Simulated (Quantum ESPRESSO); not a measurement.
**Bands by layer and vacuum level of monolayer T-TaS2, strain -2 %**

How far below the vacuum do the levels of monolayer T-TaS2, strain -2 % lie, and where along the normal do they sit? The plain 1×1 cell leaves out the charge-density wave that the real sheet forms. Spin–orbit coupling is left out of the bands unless a step names it.

Program: Quantum ESPRESSO 7.5. Level of theory: DFT, PBEsol, plane waves, ultrasoft GBRV pseudopotentials, scalar-relativistic. Results are calculated unless marked as measured.

## Step 1: Starting point

The cell holds 3 atoms: 2 S and 1 Ta. Cell: a = 3.283 Å, b = 3.283 Å, c = 17.930 Å, α = 90.0°, β = 90.0°, γ = 120.0°. It derives from TaS2. How the cell was made: sheets cut from a layered crystal; 1 sheet; biaxial strain (%): -2. Regions: L1, 1 atom (1 S); L2, 1 atom (1 Ta); L3, 1 atom (1 S). Vacuum lies along c.

## Step 2: Relaxing the atoms

The cut or typed positions aren't at rest, and spectra shift with geometry, so the relaxation comes first. A dispersion term is on.

relax.in reads:

```
&control
  calculation = 'relax'
  prefix = 'pes'
  outdir = './tmp'
  pseudo_dir = './pp'
  tprnfor = .true.
  nstep = 45
  forc_conv_thr = 0.00117
/
&system
  ibrav = 0
  nat = 3
  ntyp = 2
  ecutwfc = 40.0
  ecutrho = 200.0
  occupations = 'smearing'
  nbnd = 21
  smearing = 'fd'
  degauss = 0.00147
  nspin = 2
  starting_magnetization(2) = -0.046
  vdw_corr = 'dft-d3'
  dftd3_version = 4
/
&electrons
  conv_thr = 1.8e-08
  mixing_beta = 0.3
  electron_maxstep = 120
  mixing_mode = 'local-TF'
/
&ions
/
ATOMIC_SPECIES
S 32.0600 s_pbesol_v1.4.uspp.F.UPF
Ta 180.9479 ta_pbesol_v1.uspp.F.UPF
CELL_PARAMETERS angstrom
 3.283000000 0.000000000 0.000000000
 -1.641500000 2.843161401 0.000000000
 0.000000000 0.000000000 17.930000000
ATOMIC_POSITIONS crystal
S 0.333333333 0.666666667 0.581706637
Ta 0.000000000 0.000000000 0.500000000
S 0.666666667 0.333333333 0.418293363
K_POINTS automatic
6 6 1 0 0 0
```

Command:

```sh
$ OMP_NUM_THREADS=1 mpirun -n 4 pw.x -nk 4 -in relax.in > relax.out
```

Log:

```text
Program PWSCF v.7.5 starts

     This program is part of the open-source Quantum ESPRESSO suite
     for quantum simulation of materials; please cite
         "P. Giannozzi et al., J. Phys.:Condens. Matter 21 395502 (2009);
         "P. Giannozzi et al., J. Phys.:Condens. Matter 29 465901 (2017);
         "P. Giannozzi et al., J. Chem. Phys. 152 154105 (2020);
          URL
     in publications or presentations arising from this work. More details at

     Parallel version (MPI & OpenMP), running on       4 processor cores
     Number of MPI processes:                 4
     Threads/MPI process:                     1

     MPI processes distributed on     1 nodes
     118405 MiB available memory on the printing compute node when the environment starts

     Current dimensions of program PWSCF are:
     Max number of different atomic species (ntypx) = 10
     Max number of k-points (npk) =  40000
     Max angular momentum in pseudopotentials (lmaxx) =  4
     Message from routine setup:
     using ibrav=0 with symmetry is DISCOURAGED, use correct ibrav instead

     K-points division:     npool     =       4
     Subspace diagonalization in iterative solution of the eigenvalue problem:
     a serial algorithm will be used

     G-vector sticks info
     --------------------
     sticks:   dense  smooth     PW     G-vecs:    dense   smooth      PW
     Sum         517     421    121                53685    38633    6435

     Using Slab Decomposition

     bravais-lattice index     =            0
     lattice parameter (alat)  =       6.2040  a.u.
     unit-cell volume          =    1129.4039 (a.u.)^3
     number of atoms/cell      =            3
     number of atomic types    =            2
     number of electrons       =        25.00
     number of Kohn-Sham states=           21
     kinetic-energy cutoff     =      40.0000  Ry
     charge density cutoff     =     200.0000  Ry
     scf convergence threshold =      1.8E-08
     mixing beta               =       0.3000
     number of iterations used =            8  local-TF  mixing
     energy convergence thresh.=      1.0E-04
     force convergence thresh. =      1.2E-03
     Exchange-correlation= SLA  PW   PSX  PSC
                           (   1   4  10   8   0   0   0)
     nstep                     =           45

     celldm(1)=   6.203971  celldm(2)=   0.000000  celldm(3)=   0.000000
     celldm(4)=   0.000000  celldm(5)=   0.000000  celldm(6)=   0.000000

     crystal axes: (cart. coord. in units of alat)
               a(1) = (   1.000000   0.000000   0.000000 )
               a(2) = (  -0.500000   0.866025   0.000000 )
               a(3) = (   0.000000   0.000000   5.461468 )

     reciprocal axes: (cart. coord. in units 2 pi/alat)
               b(1) = (  1.000000  0.577350 -0.000000 )
               b(2) = (  0.000000  1.154701  0.000000 )
               b(3) = (  0.000000 -0.000000  0.183101 )

     PseudoPot. # 1 for S  read from file:
     ./pp/s_pbesol_v1.4.uspp.F.UPF
     Pseudo is Ultrasoft + core correction, Zval =  6.0
     Generated by new atomic code, or converted to UPF format
     Using radial grid of  907 points,  6 beta functions with:
                l(1) =   0
                l(2) =   0
                l(3) =   1
                l(4) =   1
                l(5) =   2
                l(6) =   2
     Q(r) pseudized with  8 coefficients,  rinner =    1.300   1.300   1.300
                                                       1.300   1.300

     PseudoPot. # 2 for Ta read from file:
     ./pp/ta_pbesol_v1.uspp.F.UPF
     Pseudo is Ultrasoft + core correction, Zval = 13.0
     Generated by new atomic code, or converted to UPF format
     Using radial grid of  921 points,  7 beta functions with:
                l(1) =   0
                l(2) =   0
                l(3) =   1
                l(4) =   1
                l(5) =   2
                l(6) =   2
                l(7) =   3
     Q(r) pseudized with  6 coefficients,  rinner =    1.300   1.300   1.300
                                                       1.300   1.300   1.300
                                                       1.300

     atomic species   valence    mass     pseudopotential
     S                 6.00    32.06000     S ( 1.00)
     Ta               13.00   180.94790     Ta( 1.00)

     Starting magnetic structure
     atomic species   magnetization
     S               0.000
     Ta             -0.046

     12 Sym. Ops., with inversion, found

   Cartesian axes

     site n.     atom                  positions (alat units)
         1        S      tau(   1) = (  -0.0000000   0.5773503   3.1769723  )
         2        Ta     tau(   2) = (   0.0000000   0.0000000   2.7307341  )
         3        S      tau(   3) = (   0.5000000   0.2886751   2.2844959  )

     --------------------------------------------
     DFT-D3 Dispersion Correction (3-body terms):
     --------------------------------------------
       Reference C6 values for interpolation:

         atom   Coordination number   C6
         S          0.000           268.01
         S          0.995           261.99
         S          1.990           251.62
         Ta         0.000          2327.65
         Ta         1.946          1319.50
         Ta         2.899           917.54

       Values used:

         atom   Coordination number  R0_AB[au]  C6      C8
         S          3.509            3.128    251.62  12327.25
         Ta        10.539            3.872    917.54 163439.10
         S          3.509            3.128    251.62  12327.25

         Molecular C6 ( Ry / a.u.^6 ) =      3830.07

     number of k points=     7  Fermi-Dirac smearing, width (Ry)=  0.0015
                       cart. coord. in units 2pi/alat
        k(    1) = (   0.0000000   0.0000000   0.0000000), wk =   0.0277778
        k(    2) = (   0.0000000   0.1924501   0.0000000), wk =   0.1666667
        k(    3) = (   0.0000000   0.3849002   0.0000000), wk =   0.1666667
        k(    4) = (   0.0000000  -0.5773503   0.0000000), wk =   0.0833333
        k(    5) = (   0.1666667   0.2886751   0.0000000), wk =   0.1666667
        k(    6) = (   0.1666667   0.4811252   0.0000000), wk =   0.3333333
        k(    7) = (   0.3333333   0.5773503   0.0000000), wk =   0.0555556

     Dense  grid:    53685 G-vectors     FFT dimensions: (  27,  27, 160)

     Smooth grid:    38633 G-vectors     FFT dimensions: (  25,  25, 144)

     Estimated max dynamical RAM per process >     143.08 MB

     Estimated total dynamical RAM >     493.67 MB
     Generating pointlists ...
[...]
absolute magnetization    =     0.00 Bohr mag/cell

     iteration #  3     ecut=    40.00 Ry     beta= 0.30
     Davidson diagonalization with overlap
     ethr =  1.17E-08,  avg # of iterations =  1.7

     negative rho (up, down):  4.900E-02 4.900E-02

     total cpu time spent up to now is       89.4 secs

     total energy              =    -190.05558521 Ry
     estimated scf accuracy    <       0.00000010 Ry

     total magnetization       =    -0.00 Bohr mag/cell
     absolute magnetization    =     0.00 Bohr mag/cell

     iteration #  4     ecut=    40.00 Ry     beta= 0.30
     Davidson diagonalization with overlap
     ethr =  3.83E-10,  avg # of iterations =  3.3

     negative rho (up, down):  4.900E-02 4.900E-02

     total cpu time spent up to now is       91.5 secs

     total energy              =    -190.05558523 Ry
     estimated scf accuracy    <       0.00000004 Ry

     total magnetization       =    -0.00 Bohr mag/cell
     absolute magnetization    =     0.00 Bohr mag/cell

     iteration #  5     ecut=    40.00 Ry     beta= 0.30
     Davidson diagonalization with overlap
     ethr =  1.64E-10,  avg # of iterations =  1.9

     negative rho (up, down):  4.900E-02 4.900E-02

     total cpu time spent up to now is       93.6 secs

     total energy              =    -190.05558524 Ry
     estimated scf accuracy    <          5.4E-09 Ry

     total magnetization       =    -0.00 Bohr mag/cell
     absolute magnetization    =     0.00 Bohr mag/cell

     iteration #  6     ecut=    40.00 Ry     beta= 0.30
     Davidson diagonalization with overlap
     ethr =  2.16E-11,  avg # of iterations =  2.3

     negative rho (up, down):  4.900E-02 4.900E-02

     total cpu time spent up to now is       95.6 secs

     total energy              =    -190.05558524 Ry
     estimated scf accuracy    <          2.8E-09 Ry

     total magnetization       =    -0.00 Bohr mag/cell
     absolute magnetization    =     0.00 Bohr mag/cell

     iteration #  7     ecut=    40.00 Ry     beta= 0.30
     Davidson diagonalization with overlap
     ethr =  1.10E-11,  avg # of iterations =  1.0

     negative rho (up, down):  4.900E-02 4.900E-02

     total cpu time spent up to now is       97.7 secs

     total energy              =    -190.05558525 Ry
     estimated scf accuracy    <          1.3E-09 Ry

     total magnetization       =    -0.00 Bohr mag/cell
     absolute magnetization    =     0.00 Bohr mag/cell

     iteration #  8     ecut=    40.00 Ry     beta= 0.30
     Davidson diagonalization with overlap
     ethr =  5.39E-12,  avg # of iterations =  2.1

     negative rho (up, down):  4.900E-02 4.900E-02

     total cpu time spent up to now is       99.8 secs

     total energy              =    -190.05558525 Ry
     estimated scf accuracy    <          8.8E-10 Ry

     total magnetization       =    -0.00 Bohr mag/cell
     absolute magnetization    =     0.00 Bohr mag/cell

     iteration #  9     ecut=    40.00 Ry     beta= 0.30
     Davidson diagonalization with overlap
     ethr =  3.54E-12,  avg # of iterations =  1.0

     negative rho (up, down):  4.900E-02 4.900E-02

     Magnetic moment per site  (integrated on atomic sphere of radius R)
     atom   1 (R=0.301)  charge=  4.1286  magn= -0.0002
     atom   2 (R=0.301)  charge=  9.3952  magn= -0.0006
     atom   3 (R=0.301)  charge=  4.1286  magn= -0.0002

     total cpu time spent up to now is      101.3 secs

     End of self-consistent calculation

 ------ SPIN UP ------------

[...]
k = 0.0000-0.5774 0.0000 (  4836 PWs)   bands (ev):

[...]
k = 0.1667 0.4811 0.0000 (  4821 PWs)   bands (ev):

[...]
k = 0.3333 0.5774 0.0000 (  4788 PWs)   bands (ev):

[...]
4.8656   6.6407   8.7489   8.9705   8.9705

 ------ SPIN DOWN ----------

          k = 0.0000 0.0000 0.0000 (  4869 PWs)   bands (ev):

[...]
4.4315   4.6166   4.9315   5.4693   5.8920

          k = 0.0000 0.1925 0.0000 (  4817 PWs)   bands (ev):

[...]
4.4092   5.2090   5.5755   6.2172   7.2946

          k = 0.0000 0.3849 0.0000 (  4835 PWs)   bands (ev):

[...]
4.8015   6.1779   6.5888   6.6967   7.3256

          k = 0.0000-0.5774 0.0000 (  4836 PWs)   bands (ev):

   -68.3786 -35.1647 -34.8892 -34.7958 -13.0500 -12.2463  -6.7269  -4.7227
    -4.2372  -3.5651  -2.5736  -1.5203  -1.0041   3.1201   3.7235   4.9667
     5.0240   5.0782   6.7516   7.3109   8.6145

          k = 0.1667 0.2887 0.0000 (  4844 PWs)   bands (ev):

   -68.3851 -35.0158 -34.8764 -34.8225 -13.4820 -12.9157  -4.9961  -4.8660
    -4.3600  -3.0046  -2.9663  -1.7726   0.5682   1.0476   2.8128   3.7397
     4.7675   6.2016   6.6923   7.1897   7.5587

          k = 0.1667 0.4811 0.0000 (  4821 PWs)   bands (ev):

   -68.3786 -35.1189 -34.9370 -34.7957 -12.8728 -12.4720  -6.0418  -4.9969
    -3.9305  -3.6864  -3.2562  -2.5816   0.4010   2.0982   3.4750   4.0020
     5.6658   6.6295   7.0192   7.9242   8.4028

          k = 0.3333 0.5774 0.0000 (  4788 PWs)   bands (ev):

   -68.3764 -35.0556 -35.0556 -34.7868 -12.4836 -12.4836  -5.2979  -5.1552
    -5.1552  -3.4034  -3.4034  -3.2684   1.9203   1.9203   1.9552   4.8653
     4.8653   6.6403   8.7487   8.9700   8.9700

     the Fermi energy is     0.3792 ev

!    total energy              =    -190.05558525 Ry
     estimated scf accuracy    <          2.2E-10 Ry
     smearing contrib. (-TS)   =      -0.00055864 Ry
     internal energy E=F+TS    =    -190.05502662 Ry

     The total energy is F=E-TS. E is the sum of the following terms:
     one-electron contribution =    -811.19531549 Ry
     hartree contribution      =     405.86281428 Ry
     xc contribution           =     -58.81655453 Ry
     ewald contribution        =     274.14583276 Ry
     DFT-D3 Dispersion         =      -0.05180362 Ry

     total magnetization       =    -0.00 Bohr mag/cell
     absolute magnetization    =     0.00 Bohr mag/cell

     convergence has been achieved in   9 iterations

     negative rho (up, down):  4.900E-02 4.900E-02

     Forces acting on atoms (cartesian axes, Ry/au):

     atom    1 type  1   force =     0.00000000    0.00000000    0.00005854
     atom    2 type  2   force =     0.00000000    0.00000000    0.00000000
     atom    3 type  1   force =    -0.00000000   -0.00000000   -0.00005854

     Total force =     0.000083     Total SCF correction =     0.000003
     Energy error            =      9.4E-06 Ry
     Gradient error          =      5.9E-05 Ry/Bohr

     bfgs converged in   5 scf cycles and   4 bfgs steps
     (criteria: energy <  1.0E-04 Ry, force <  1.2E-03 Ry/Bohr)

     End of BFGS Geometry Optimization

     Final energy             =    -190.0555852548 Ry

     File ./tmp/pes.bfgs deleted, as requested
Begin final coordinates

ATOMIC_POSITIONS (crystal)
S                0.3333333330        0.6666666670        0.5863383234
Ta              -0.0000000000        0.0000000000        0.5000000000
S                0.6666666670        0.3333333330        0.4136616766
End final coordinates

     XML data file, charge density, pseudopotentials, collected wavefunctions

     Called by init_run:

     Called by electrons:

     Called by c_bands:

     Called by *egterg:

     Called by h_psi:
                                        0.00s GPU  (     943 calls)

     General routines

     Parallel routines

=------------------------------------------------------------------------------=
   JOB DONE.
=------------------------------------------------------------------------------=
Note: The following floating-point exceptions are signalling: IEEE_UNDERFLOW_FLAG IEEE_DENORMAL
Note: The following floating-point exceptions are signalling: IEEE_UNDERFLOW_FLAG IEEE_DENORMAL
Note: The following floating-point exceptions are signalling: IEEE_UNDERFLOW_FLAG IEEE_DENORMAL
Note: The following floating-point exceptions are signalling: IEEE_UNDERFLOW_FLAG IEEE_DENORMAL
```

It took 1.7 min on 4 MPI ranks of Intel Xeon at 2.70GHz, shared host.

The steps of the relaxation:

| step | energy less that of the first step (eV) | largest force (eV/Å) |
| --- | --- | --- |
| 1 | 0.0000 | 1.3035 |
| 2 | -0.0570 | 0.8355 |
| 3 | -0.0938 | 0.4185 |
| 4 | -0.1052 | 0.0455 |
| 5 | -0.1053 | 0.0015 |

The atoms that moved most (Å):

| atom | dx | dy | dz | length |
| --- | --- | --- | --- | --- |
| S3 | 0.000 | 0.000 | -0.083 | 0.083 |
| S1 | 0.000 | 0.000 | 0.083 | 0.083 |

The relaxed structure:

```xyz
3
Lattice="3.2830 0.0000 0.0000 -1.6415 2.8432 0.0000 0.0000 0.0000 17.9300" Properties=species:S:1:pos:R:3
S     0.0000    1.8954   10.5130
Ta    0.0000    0.0000    8.9650
S     1.6415    0.9477    7.4170
```

This step gave:

* free energy: -2585.8380 eV
* Fermi energy: 0.3792 eV
* site moments: -2.00e-4, -6.00e-4, -2.00e-4 μB

The relaxation ends 35 meV an atom lower, with a largest force of 0.0015 eV/Å.

(Continued in part 2 of 4.)

[Logs are printed without paths, hosts, clocks, repeated set-up lines and the standing remarks that a program may print on its own settings, such as how far it seeks lower states.]

[Hosts, paths, dates, database ids (printed as entryN), source tags and the programs' standing remarks are cut or masked in the printed files.]

[Maps of the electrostatic potential energy from the unnamed code leave out the sawtooth potential of an applied field or a dipole correction, so their vacuum need not be flat; work functions include it.]
